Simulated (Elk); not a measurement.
# FeClO: which magnetic order is lowest, part 2 of 2

Aim: find out whether FeClO carries moments, and which collinear order costs least.

Elk 11.2.3 (patched build); PBE with U = 4.50 eV on Fe d; all-electron APW+lo, Dirac cores, scalar-relativistic bands.

So far. Step 2 (Start 1: ferro ++): After 26 cycles the largest moment stands at 4.09 μB.

The database entry behind the starting cell differs from later determinations by our own check (an axis about 3.3 % short against later determinations), so it need not match the best structure at ambient conditions.

**3. Start 2: antiferro +-**

Another pattern of signs weighs the neighbour shells otherwise.

elk.in

```
tasks
  0

xctype
  20

rgkmax
  7.0

nempty
  8

swidth
  0.001837

reducebf
  0.6

epsengy
  1e-05

maxscl
  100

lmaxi
  3

lmaxo
  10

lmaxapw
  10

spinpol
  .true.

sppath
  './'

avec
  6.23609621127 0.00000000000 0.00000000000
  0.00000000000 7.08647296735 0.00000000000
  0.00000000000 0.00000000000 14.45640485339

atoms
  3
  'Fe.in'
  2
  0.0000000000 0.5000000000 0.0970000000   0.000000 0.000000 -0.400000
  0.5000000000 0.0000000000 0.9030000000   0.000000 0.000000 0.400000
  'Cl.in'
  2
  0.5000000000 0.5000000000 0.3050000000   0.000000 0.000000 0.000000
  0.0000000000 0.0000000000 0.6950000000   0.000000 0.000000 0.000000
  'O.in'
  2
  0.5000000000 0.5000000000 0.9170000000   0.000000 0.000000 0.000000
  0.0000000000 0.0000000000 0.0830000000   0.000000 0.000000 0.000000

ngridk
  8 6 4

dft+u
  1 1
  1 2 0.165372 0.000000
```

On the command line:

```bash
> OMP_NUM_THREADS=4 elk
```

Numbers of over 12 decimals in the logs are rounded to 6 here.

The log of the run:

```text
Warning(init1): few empty states an atom for a second variation :    8.000000000
 they are its basis, with spin, DFT+U, afieldc (12 by default), in Hartree-Fock and RDMFT; 30 and more for pressures
Warning(linengy): could not find 1 linearisation energies in s.c. loop 7

--- INFO.OUT ---
┌─────────────────────────┐
│ Elk code version 11.2.3 │
└─────────────────────────┘

All units are atomic (Hartree, Bohr, etc.)

┌─────────────────────────────────────────────────┐
│ Ground-state run starting from atomic densities │
└─────────────────────────────────────────────────┘

Lattice vectors :
   6.236096211       0.000000000       0.000000000
   0.000000000       7.086472967       0.000000000
   0.000000000       0.000000000       14.45640485

Species : 1 (Fe)
 parameters loaded from : Fe.in
 name : iron
 nuclear charge    :   -26.00000000
 electronic charge :    26.00000000
 atomic mass :    101799.2075
 muffin-tin radius :    1.999435443
 number of radial points in muffin-tin :    993
 inner part over the whole radius :   0.9968022748E-02
 number on inner part of muffin-tin    :    697
 approximate nuclear radius :   0.7160107270E-04
 number of mesh points to nuclear radius :    335
 atomic positions (lattice), magnetic fields (Cartesian) :
  1 :   0.25000000  0.25000000  0.09700000    0.00000000  0.00000000 -0.40000000
  2 :  -0.25000000 -0.25000000 -0.09700000    0.00000000  0.00000000  0.40000000

Species : 2 (Cl)
 parameters loaded from : Cl.in
 name : chlorine
 nuclear charge    :   -17.00000000
 electronic charge :    17.00000000
 atomic mass :    64626.86550
 muffin-tin radius :    2.200000000
 number of radial points in muffin-tin :    793
 inner part over the whole radius :   0.9992010025E-02
 number on inner part of muffin-tin    :    555
 approximate nuclear radius :   0.6305718926E-04
 number of mesh points to nuclear radius :    253
 atomic positions (lattice), magnetic fields (Cartesian) :
  1 :  -0.25000000  0.25000000  0.30500000    0.00000000  0.00000000  0.00000000
  2 :   0.25000000 -0.25000000 -0.30500000    0.00000000  0.00000000  0.00000000

Species : 3 (O)
 parameters loaded from : O.in
 name : oxygen
 nuclear charge    :   -8.000000000
 electronic charge :    8.000000000
 atomic mass :    29165.12205
 muffin-tin radius :    1.499576582
 number of radial points in muffin-tin :    593
 inner part over the whole radius :   0.9792960876E-02
 number on inner part of muffin-tin    :    405
 approximate nuclear radius :   0.5115538663E-04
 number of mesh points to nuclear radius :    175
 atomic positions (lattice), magnetic fields (Cartesian) :
  1 :  -0.25000000  0.25000000 -0.08300000    0.00000000  0.00000000  0.00000000
  2 :   0.25000000 -0.25000000  0.08300000    0.00000000  0.00000000  0.00000000

Total number of atoms per unit cell :    6
Total muffin-tin volume :    184.4187770
 ratio of muffin-tin to unit cell volume :   0.2886701605

Spin treatment :
 spin-polarised
 global magnetic field (Cartesian) :    0.000000000       0.000000000       0.000000000
 collinear magnetisation in z-direction

Number of Bravais lattice symmetries :    8
Number of crystal symmetries         :    8
Crystal has inversion symmetry
Real symmetric eigensolver will be used

k-point grid :      8     6     4
k-point offset :    0.000000000       0.000000000       0.000000000
k-point set is reduced with full crystal symmetry group
Total number of k-points :       60

Muffin-tin radius times maximum |G+k| :    7.000000000
 using average radius
Maximum |G+k| for APW functions       :    3.684849217
Maximum (1/2)|G+k|²                   :    6.789056876
Maximum |G| for potential and density :    12.00000000
Constant for pseudocharge density :    7
 order of it for each species :   14  14  14
 order of it for pair densities of each species (exact exchange by exxq0 0: 18) :   11  13   5
Radial integration step length :    1

G-vector grid sizes :     24    28    56
Number of G-vectors :    18635

Maximum angular momentum used for
 APW functions            :   10
 outer part of muffin-tin :   10
 inner part of muffin-tin :    3

Number of empty states         :     48
Total number of valence states :    156
Total number of core states    :     44

Third-order local-orbitals added for an l without core states : T
Total number of local-orbitals :     72

Exchange-correlation functional :     20     0     0
 Perdew-Burke-Ernzerhof, Phys. Rev. Lett. 77, 3865 (1996)
 gradient requirement :    1
 generalised gradient approximation (GGA)

DFT+U calculation
 fully localised limit (FLL)
 see Phys. Rev. B 52, R5467 (1995)
 species : 1 (Fe), l = 2, U =   0.16537200, J =   0.00000000

Smearing type :    3
 Fermi-Dirac
Smearing width :   0.1837000000E-02
Effective electronic temperature (K) :    580.0787206

Mixing type :    3
 Broyden mixing, J. Phys. A: Math. Gen. 17, L317 (1984)

Kohn-Sham potential initialised from atomic data

┌──────────────────────────────┐
│ Self-consistent loop started │
└──────────────────────────────┘

┌─────────────────┐
│ Loop number : 1 │
└─────────────────┘

Energies :
 Fermi                       :     0.31286448886035E-01
 sum of occupied eigenvalues :     -2092.6727611616
 electron kinetic            :      3654.4837638676
 core electron kinetic       :      3306.0895990115
 Coulomb                     :     -7089.6100988580
 Coulomb potential           :     -5503.5673870433
 nuclear-nuclear             :     -402.59899853294
 electron-nuclear            :     -7883.3436189786
 Hartree                     :      1196.3325186535
 Madelung                    :     -4337.8264053363
 xc potential                :     -243.24914233797
 xc effective B-field        :    -0.425109
 external B-field            :      0.000000
 exchange                    :     -180.96941938970
 correlation                 :     -4.268132
 DFT+U                       :     0.621525
 electron entropic           :    -0.18271773812850E-02
 total energy                :     -3619.7441886013
 (external B-field energy excluded from total)

Density of states at Fermi energy :    173.4462839
 (states/Hartree/unit cell)

Estimated indirect band gap :   0.1913037291E-03
 from k-point 12 to k-point 30
Estimated direct band gap   :   0.3090217844E-02
 at k-point 27

Charges :
 core                        :    44.00000000
 valence                     :    58.00000000
 interstitial                :    9.042874888
 muffin-tins (core leakage)
  species : 1 (Fe)
   atom 1                    :    23.57461300     ( -0.2152480878E-06)
   atom 2                    :    23.57461300     ( -0.2152480878E-06)
  species : 2 (Cl)
   atom 1                    :    15.62248869     (  0.1496324320E-04)
   atom 2                    :    15.62248869     (  0.1496324320E-04)
  species : 3 (O)
   atom 1                    :    7.281460866     (  0.1036257502E-06)
   atom 2                    :    7.281460866     (  0.1036257502E-06)
 total in muffin-tins        :    92.95712511
 total calculated charge     :    101.9999651
 total charge                :    102.0000000
 error                       :   0.3491051977E-04

Moments :
 interstitial                :  -0.9388033838E-16
 muffin-tins
  species : 1 (Fe)
   atom 1                    :    3.146794303
   atom 2                    :   -3.146794303
  species : 2 (Cl)
   atom 1                    :   0.1724950455
   atom 2                    :  -0.1724950455
  species : 3 (O)
   atom 1                    :  -0.2637581341E-01
   atom 2                    :   0.2637581341E-01
 total in muffin-tins        :  -0.5204170428E-16
 total moment                :  -0.1459220427E-15

[... earlier loops left out ...]

┌──────────────────┐
│ Loop number : 36 │
└──────────────────┘

Energies :
 Fermi                       :     0.144890
 sum of occupied eigenvalues :     -2083.1751860671
 electron kinetic            :      3658.4982699744
 core electron kinetic       :      3305.4324264158
 Coulomb                     :     -7092.6944849384
 Coulomb potential           :     -5501.3053882123
 nuclear-nuclear             :     -402.59899853294
 electron-nuclear            :     -7891.5820490915
 Hartree                     :      1201.4865626861
 Madelung                    :     -4342.0417908322
 xc potential                :     -239.64496313317
 xc effective B-field        :    -0.723105
 external B-field            :      0.000000
 exchange                    :     -181.24379528080
 correlation                 :     -4.264509
 DFT+U                       :     0.750135
 electron entropic           :    -0.22850732413253E-06
 total energy                :     -3618.9543838530
 (external B-field energy excluded from total)

Density of states at Fermi energy :   0.5709636257E-02
 (states/Hartree/unit cell)

Estimated indirect band gap :   0.3578222867E-01
 from k-point 20 to k-point 25
Estimated direct band gap   :   0.4412296439E-01
 at k-point 16

Charges :
 core                        :    44.00000000
 valence                     :    58.00000000
 interstitial                :    9.190073330
 muffin-tins (core leakage)
  species : 1 (Fe)
   atom 1                    :    23.78714825     ( -0.2152526530E-06)
   atom 2                    :    23.78714825     ( -0.2152526530E-06)
  species : 2 (Cl)
   atom 1                    :    15.73907268     (  0.1525486815E-04)
   atom 2                    :    15.73907268     (  0.1525486815E-04)
  species : 3 (O)
   atom 1                    :    6.878742400     (  0.1145753583E-06)
   atom 2                    :    6.878742400     (  0.1145753583E-06)
 total in muffin-tins        :    92.80992667
 total calculated charge     :    101.9999605
 total charge                :    102.0000000
 error                       :   0.3948236591E-04

Moments :
 interstitial                :  -0.1992945484E-15
 muffin-tins
  species : 1 (Fe)
   atom 1                    :    4.072244707
   atom 2                    :   -4.072244707
  species : 2 (Cl)
   atom 1                    :   0.2275907953
   atom 2                    :  -0.2275907953
  species : 3 (O)
   atom 1                    :  -0.5419266490E-01
   atom 2                    :   0.5419266490E-01
 total in muffin-tins        :  -0.9367506770E-15
 total moment                :  -0.1136045225E-14

┌──────────────────────────────┐
│ Self-consistent loop stopped │
└──────────────────────────────┘

Wrote STATE.OUT
```

Elapsed: 35 min, on 4 threads of Arm Neoverse V1, shared host; peak memory 0.73 GiB.

Spin moment in the muffin-tin sphere by atom:

```
atom  spin moment in the muffin-tin sphere (μB)
 Fe1                                       4.07
 Fe2                                      -4.07
 Cl3                                       0.23
 Cl4                                      -0.23
  O5                                      -0.05
  O6                                       0.05
```

This step gave:

- density of states at the Fermi level: 2.10e-4 states/eV/cell
- moment between the spheres: 0 μB
- magnetization: 0 μB
- final state: antiferromagnetic

It lies 8.96 meV a seeded atom under the first start, and its largest moment is 4.07 μB against 4.09 μB.

**4. Run 3 (no spin polarisation)**

This run holds no moments, which gives a state to set the others against.

elk.in: that of step 3 with these lines changed.

```diff
@@ -14,5 +14,2 @@
   0.001837
-
-reducebf
-  0.6
 
@@ -33,5 +30,2 @@
 
-spinpol
-  .true.
-
 sppath
@@ -48,4 +42,4 @@
   2
-  0.0000000000 0.5000000000 0.0970000000   0.000000 0.000000 -0.400000
-  0.5000000000 0.0000000000 0.9030000000   0.000000 0.000000 0.400000
+  0.0000000000 0.5000000000 0.0970000000   0.000000 0.000000 0.000000
+  0.5000000000 0.0000000000 0.9030000000   0.000000 0.000000 0.000000
   'Cl.in'
```

On the command line:

```bash
> OMP_NUM_THREADS=4 elk
```

The log of the run:

```text
Warning(init1): few empty states an atom for a second variation :    8.000000000
 they are its basis, with spin, DFT+U, afieldc (12 by default), in Hartree-Fock and RDMFT; 30 and more for pressures

--- INFO.OUT ---
┌─────────────────────────┐
│ Elk code version 11.2.3 │
└─────────────────────────┘

All units are atomic (Hartree, Bohr, etc.)

┌─────────────────────────────────────────────────┐
│ Ground-state run starting from atomic densities │
└─────────────────────────────────────────────────┘

Lattice vectors :
[...]
species : 2 (Cl)
   atom 1                    :    15.67714850     (  0.1508102740E-04)
   atom 2                    :    15.67714850     (  0.1508102740E-04)
  species : 3 (O)
   atom 1                    :    6.798682020     (  0.1107514243E-06)
   atom 2                    :    6.798682020     (  0.1107514243E-06)
 total in muffin-tins        :    92.90870197
 total calculated charge     :    101.9999807
 total charge                :    102.0000000
 error                       :   0.1931339875E-04

┌──────────────────────────────┐
│ Self-consistent loop stopped │
└──────────────────────────────┘

Wrote STATE.OUT

[key lines of the parts left out:]
total energy                :     -3618.8121873325
```

It took 9.4 min on 4 threads; peak memory 0.61 GiB.

This step gave:

```yaml
density_of_states_at_the_fermi_level: 4.426 states/eV/cell
final_state: non-magnetic (no spin polarisation)
```

It lies 1926 meV a seeded atom over the first start.

**5. Ranking**

These are free energies at a smearing of 0.05 eV, so its entropy term is in the differences. They are divided by the number of seeded atoms, so that cells of unlike size compare.

Orders:

```
               start        final state  typed order kept  energy over the lowest (meV a seeded atom)  largest sphere moment (μB)  net moment (μB a primitive cell)  DOS at the Fermi level (states/eV a primitive cell)  mesh matched  CPU time (s)
            ferro ++      ferromagnetic               yes                                       8.961                       4.091                                10                                              0.00351           yes          6072
        antiferro +-  antiferromagnetic               yes                                           0                       4.072                                 0                                              2.10e-4           yes          8339
no spin polarisation       non-magnetic                 -                                        1935                           0                                 0                                                4.426           yes          2237
```

**6. What came out**

```yaml
lowest_state_found: antiferromagnetic (typed antiferro +-)
largest_site_moment: 4.07 μB
next_state: ferromagnetic, 8.96 meV a seeded atom higher
run_without_spin_seeds_over_the_lowest: 1935 meV a seeded atom
```

The lowest state found is antiferromagnetic, reached from the start antiferro +-, with moments up to 4.07 μB. The next state costs 9.0 meV a seeded atom. Under a U a spinless open shell is left with part-filled orbitals, which the U penalises, so its energy is no clean measure of what the moments gain. This is the lowest of 3 finished starts, no proof of the ground state. A linearisation energy was not found in some loops, which can move the energies.

[Logs and program files are shortened in this print: banners, set-up blocks, solver, clock and traceback lines can be left out without a mark of their own.]

[Logs are printed without paths, hosts, clocks, repeated set-up lines and the standing remarks that a program may print on its own settings, such as how far it seeks lower states.]

[Hosts, paths, dates, database ids (printed as entryN), source tags and the programs' standing remarks are cut or masked in the printed files.]

[Where a cell is said to come from a database of computed structures, the database is the Materials Project.]
